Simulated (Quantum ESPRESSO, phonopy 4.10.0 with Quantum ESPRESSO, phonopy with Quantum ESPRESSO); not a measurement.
# MgS (Niningerite): two roads to the force constants, part 4 of 4

Aim: phonons of MgS (Niningerite) by perturbation theory and by displaced supercells.

Quantum ESPRESSO 7.5; DFT LDA, scalar-relativistic, plane waves, PseudoDojo norm-conserving pseudopotentials.

So far. Step 9 (Modes with the sum rule): The rule moves no optical mode by more than 0.1 cm⁻¹. Step 12 (The LO-TO splitting (1 0 0)): The field moves one mode, from 251 to 402 cm⁻¹; the others stay. The relaxed cell has a = 5.132 Å (conventional setting).

**16. Force constants by phonopy**

Forces over shifts give the constants, and symmetry fills in the rest; only wavevectors that fit the supercell are exact.

This step: DFT LDA, scalar-relativistic, plane waves, PseudoDojo norm-conserving pseudopotentials (phonopy 4.10.0 with Quantum ESPRESSO 7.5).

phonons.py

```python
import numpy as np
from ase.io import read
from phonopy import Phonopy
from phonopy.structure.atoms import PhonopyAtoms

cell = PhonopyAtoms(symbols=['Mg', 'S'],
                    cell=[[-2.56620645, 0.0, 2.56620645], [0.0, 2.56620645, 2.56620645], [-2.56620645, 2.56620645, 0.0]],
                    scaled_positions=[[0.0, 0.0, 0.0], [0.5, 0.5, 0.5]])
ph = Phonopy(cell, supercell_matrix=np.diag([2, 2, 2]), primitive_matrix=np.eye(3))
ph.generate_displacements(distance=0.02)
n = len(ph.supercells_with_displacements)
print('displaced supercells:', n, 'of', len(ph.supercell), 'atoms')
forces = np.array([read(f'disp-{i + 1:03d}.out', format='espresso-out').get_forces() for i in range(n)])
ph.forces = forces - forces.mean(axis=1, keepdims=True)
ph.produce_force_constants()
ph.symmetrize_force_constants()
ph.run_mesh([2, 2, 2], is_gamma_center=True)
for q, w, f in zip(ph.mesh.qpoints, ph.mesh.weights, ph.mesh.frequencies):
    print('q', np.round(q, 4), 'weight', w, 'THz', np.round(f, 3))
ph.run_mesh([15, 15, 15], is_gamma_center=True)
ph.run_thermal_properties(temperatures=[100, 300, 600, 900], cutoff_frequency=0.05)
for t, F, S, C in zip(*ph.thermal_properties.thermal_properties):
    print(f'T {t:.0f} K  F {F:.3f} kJ/mol  S {S:.3f} J/K/mol  Cv {C:.3f} J/K/mol')
```

Launch:

```bash
$ python phonons.py
```

Output:

```text
displaced supercells: 2 of 16 atoms
q [0. 0. 0.] weight 1 THz [-0.    -0.     0.     7.526  7.526  7.526]
q [-0.5  0.   0. ] weight 4 THz [ 5.519  5.519  6.291  6.291  8.967 11.022]
q [-0.5 -0.5  0. ] weight 3 THz [3.74  3.74  5.55  8.317 8.317 9.394]
T 100 K  F 7.801 kJ/mol  S 11.180 J/K/mol  Cv 22.938 J/K/mol
T 300 K  F 1.287 kJ/mol  S 50.759 J/K/mol  Cv 44.976 J/K/mol
T 600 K  F -19.345 kJ/mol  S 83.439 J/K/mol  Cv 48.579 J/K/mol
T 900 K  F -47.550 kJ/mol  S 103.300 J/K/mol  Cv 49.295 J/K/mol
```

Read from the output:

```yaml
mean_frequency: 228.9 cm⁻¹
debye_temperature_second_moment: 446 K
logarithmic_mean_frequency: 216.5 cm⁻¹
lowest_mode_on_the_q_mesh_acoustic_ones_at_the_zone_centre_apart: 124.8 cm⁻¹
zero_point_energy_per_atom: 42.58 meV
vibrational_entropy_at_300_k: 25.32 J/(mol atoms K)
```

No LO-TO term; unit eigenvectors of the mass-weighted matrix. Modes at Γ, with each element's share of the kinetic energy:

```tsv
mode	frequency (cm⁻¹)	symmetry	Mg %	S %
1	0.0	T1u	43	57
2	0.0	T1u	43	57
3	0.0	T1u	43	57
4	251.0	T1u	57	43
5	251.0	T1u	57	43
6	251.0	T1u	57	43
```

Frequencies (cm⁻¹) at each irreducible wavevector; negative means imaginary. Frequencies by wavevector:

```tsv
q (fractions)	star	mode 1	mode 2	mode 3	mode 4	mode 5	mode 6
0 0 0	1	0	0	0	251	251	251
-0.5 0 0	4	184.1	184.1	209.9	209.9	299.1	367.7
-0.5 -0.5 0	3	124.8	124.8	185.1	277.4	277.4	313.4
```

Phonopy, LO-TO term from ph.x's tensors. Phonon branches along the path, in cm⁻¹:

```tsv
point	branch 1	branch 2	branch 3	branch 4	branch 5	branch 6
Γ	0	0	0	251	251	402
halfway	107	107	228	272	272	321
X	125	125	185	277	277	313
halfway	127	154	184	272	281	312
U	135	180	214	257	289	307
jump to K	135	180	214	257	289	307
halfway	123	156	203	224	282	365
Γ	0	0	0	251	251	402
halfway	119	119	196	237	237	393
L	184	184	210	210	299	368
halfway	166	166	235	242	293	325
W	167	167	227	231	300	300
halfway	140	167	182	266	286	310
X	125	125	185	277	277	313
```

The phonon branches as a text plot (rows in cm⁻¹):

```
    394 |***                      ************
    377 |   *                    *            ***
    360 |    *                  *                ****
    343 |     *                *                     *
    327 |      *              *                       *
    310 |          ********* *                         **  ******
    293 |       * *      *******                 *************
    276 |     ***********    *  **              *             ***
    260 | ****  **       *  * *   *****        *            **
    243 |*        *       **   *   ********** *      ***** *
    226 |      *            *   * *          ***    ** *****
    209 |          *     *   *  **              ****
    193 |     *     ****      ** *          *               *  **
    176 |               ***** **                ******     ****
    159 |    *              **  * *        *   *      ******* *
    142 |              *  **  **          *  **              ***
    126 |   *    *********      ** *        *                  **
    109 |      **                **      * *
     92 |  *  *                   * *
     75 |    *                     *    * *
     59 |   *                       *    *
     42 | **                        *** *
     25 | *                          **
      8 |*                             *
         Γ           X  U|K            Γ         L        W     X
```

The phonon density of states has structure finer than the step of the table below, so its rows give means over 10 cm⁻¹, whole bins alone (the curve runs from -10 to 424 cm⁻¹). Peaks (cm⁻¹: height): Mg 181.0: 0.0157, 208.2: 0.0132, 271.0: 0.0149, 292.8: 0.0177, 306.5: 0.0160, 320.1: 0.00819; S 172.8: 0.0172, 271.0: 0.0198, 292.8: 0.0287.

Phonopy on the run's constants, 19x19x19 mesh, Gaussian sigma 3.1 cm-1. Phonon density of states against wavenumber; means over each step; values in 1/cm⁻¹/cell:

```tsv
wavenumber (cm⁻¹)	Mg	S
0	1.4e-5	2.2e-5
10	7.0e-7	1.4e-6
20	4.1e-5	5.9e-5
30	1.4e-4	1.9e-4
40	1.7e-4	2.4e-4
50	4.5e-4	6.1e-4
60	4.1e-4	5.7e-4
70	8.6e-4	0.00121
80	9.2e-4	0.00133
90	0.00162	0.00235
100	0.00168	0.00248
110	0.00300	0.00438
120	0.00509	0.00667
130	0.0105	0.0117
140	0.0116	0.0131
150	0.0127	0.0143
160	0.0130	0.0147
170	0.0147	0.0161
180	0.0149	0.0161
190	0.0101	0.0109
200	0.0111	0.0105
210	0.0126	0.0101
220	0.0116	0.0113
230	0.0105	0.0113
240	0.0109	0.0109
250	0.0135	0.0131
260	0.0143	0.0167
270	0.0147	0.0189
280	0.0129	0.0171
290	0.0152	0.0241
300	0.0141	0.0162
310	0.0116	0.00841
320	0.00727	0.00196
330	0.00618	0.00148
340	0.00641	0.00157
350	0.00637	0.00167
360	0.00635	0.00182
370	0.00534	0.00192
380	0.00377	0.00188
390	0.00255	0.00155
400	9.9e-4	6.9e-4
410	2.8e-5	2.3e-5
```

Harmonic thermodynamic functions per atom, summed by phonopy over a mesh off the zone centre; melting is ignored. Thermodynamic functions:

```tsv
T (K)	F_vib (meV/atom)	S (J/mol-atom/K)	C_V (J/mol-atom/K)
0	42.58	0	0
50	42.47	0.943	3
100	40.87	5.654	11.39
200	29.13	16.71	19.79
300	7.13	25.32	22.42
400	-22.68	31.94	23.47
500	-58.61	37.23	23.98
600	-99.55	41.63	24.27
700	-144.7	45.39	24.45
800	-193.5	48.66	24.56
900	-245.4	51.56	24.64
1000	-300.2	54.16	24.7
```

The path and the densities of states were interpolated afterwards from the same force constants, with ph.x's ε∞ and Born charges for the LO-TO term.

**17. Side by side: QE ph.x and QE displaced cells**

Numbers from this step:

* root-mean-square difference: 0.06 cm⁻¹
* largest difference: 0.09 cm⁻¹
* root-mean-square difference on the path: 0.1 cm⁻¹
* largest difference on the path: 0.2 cm⁻¹

The two runs side by side. Further quantities:

```tsv
quantity	QE ph.x	QE displaced cells
CPU time (s, shared host)	590	550
```

The interpolated bands of the two lie on top of each other.

At the solved wavevectors the largest difference (acoustic modes at Γ apart) is 0.02 % of the highest mode.

**18. What came out**

```yaml
space_group_after_relaxation: Fm-3m
volume_per_atom: 16.9 Å³
gap_on_the_k_mesh: 2.64 eV
highest_optical_zone_centre_mode_no_lo_to_term: 251.0 cm⁻¹
highest_mode_moved_by_the_lo_to_term_probably_not_converged_in_the_k_mesh: 402.0 cm⁻¹
mean_high_frequency_dielectric_constant_probably_not_converged_in_the_k_mesh: 5.86
largest_born_charge_in_size_third_of_the_trace_probably_not_converged_in_the_k_mesh: 2.38 e
mean_static_dielectric_constant_probably_not_converged_in_the_k_mesh: 15.0
q_mesh: 2×2×2
lowest_mode_on_the_q_mesh_acoustic_ones_at_the_zone_centre_apart: 124.7 cm⁻¹
zero_point_energy_per_atom: 42.6 meV
heat_capacity_at_300_k: 22.4 J/(mol atoms K)
vibrational_entropy_at_300_k: 25.3 J/(mol atoms K)
imaginary_modes_on_the_q_mesh: none
```

**Reading.** QE ph.x and QE displaced cells agree to 0.09 cm⁻¹ (0.02 % of the highest mode compared) on all solved modes but the acoustic ones at Γ, without the LO-TO term. MgS (Niningerite) is dynamically stable on the 2×2×2 mesh; its spectrum reaches 402 cm⁻¹. At the LDA level the optical modes of MgS (Niningerite) at the zone centre (no LO-TO term) lie at 251 cm⁻¹. Along the directions run, the highest mode that the macroscopic field moves lies at 402 cm⁻¹. Lattice motion raises the mean dielectric constant from 5.855 to 15.02. The Born charges miss their sum rule by 0.082 e, a sign that the k mesh or the cutoff is short for the field response. ε∞, the Born charges and what follows from them are probably not converged in the k mesh. The Lyddane-Sachs-Teller relation holds: (ωLO/ωTO)² is 2.57 and ε₀/ε∞ is 2.57. These are harmonic frequencies at zero temperature: anharmonic shifts and linewidths and thermal expansion are left out. The q mesh stands for a supercell only 7.3 Å across, so branches between the solved wavevectors are rough.

Measured cost of this study's runs, whether or not they are used above (LDA, MgS), on shared hosts:

| program | run | atoms | k-mesh | cutoff | q-mesh | supercell | hardware | runs | wall time |
| --- | --- | --- | --- | --- | --- | --- | --- | --- | --- |
| Quantum ESPRESSO's pw.x | SCF | 2 | 6×6×6 | 84 Ry | – | – | 2 MPI ranks of Intel Xeon Platinum 8375C at 2.90GHz (Ice Lake) | 2 | 4.2 to 5.5 s each |
| Quantum ESPRESSO's pw.x | cell relaxation | 2 | 6×6×6 | 101 Ry | – | – | 2 MPI ranks of Intel Xeon Platinum 8375C at 2.90GHz (Ice Lake) | 1 | 21 s |
| Quantum ESPRESSO's ph.x | phonons by linear response | 2 | 6×6×6 | 84 Ry | 2×2×2 | – | 2 MPI ranks of Intel Xeon Platinum 8375C at 2.90GHz (Ice Lake) | 1 | 4.8 min |
| Quantum ESPRESSO's q2r.x | real-space force constants | 2 | 6×6×6 | 84 Ry | 2×2×2 | – | 1 thread of Intel Xeon Platinum 8375C at 2.90GHz (Ice Lake) | 1 | 0.62 s |
| Quantum ESPRESSO's matdyn.x | phonon dispersion | 2 | 6×6×6 | 84 Ry | 2×2×2 | – | 1 thread of Intel Xeon Platinum 8375C at 2.90GHz (Ice Lake) | 3 | 0.6 to 0.61 s each |
| Quantum ESPRESSO's matdyn.x | phonon density of states | 2 | 6×6×6 | 84 Ry | 2×2×2 | – | 1 thread of Intel Xeon Platinum 8375C at 2.90GHz (Ice Lake) | 1 | 4.2 s |
| Quantum ESPRESSO's dynmat.x | zone-centre modes, IR and Raman | 2 | 6×6×6 | 84 Ry | – | – | 1 thread of Intel Xeon Platinum 8375C at 2.90GHz (Ice Lake) | 3 | 0.58 s each |
| Quantum ESPRESSO's pw.x | SCF | 16 in the unit cell | 3×3×3 | 84 Ry | – | 2×2×2 | 1 thread of Intel Xeon Platinum 8375C at 2.90GHz (Ice Lake) | 2 | 4.3 to 4.9 min each |

Each time is that of one step. Some steps read the files of earlier runs, which need not all be listed here.

[Host names and launcher messages were left out of these logs when they were recorded.]

[Logs are printed without paths, hosts, clocks, repeated set-up lines and the standing remarks that a program may print on its own settings, such as how far it seeks lower states.]

[Hosts, paths, dates, database ids (printed as entryN), source tags and the programs' standing remarks are cut or masked in the printed files.]
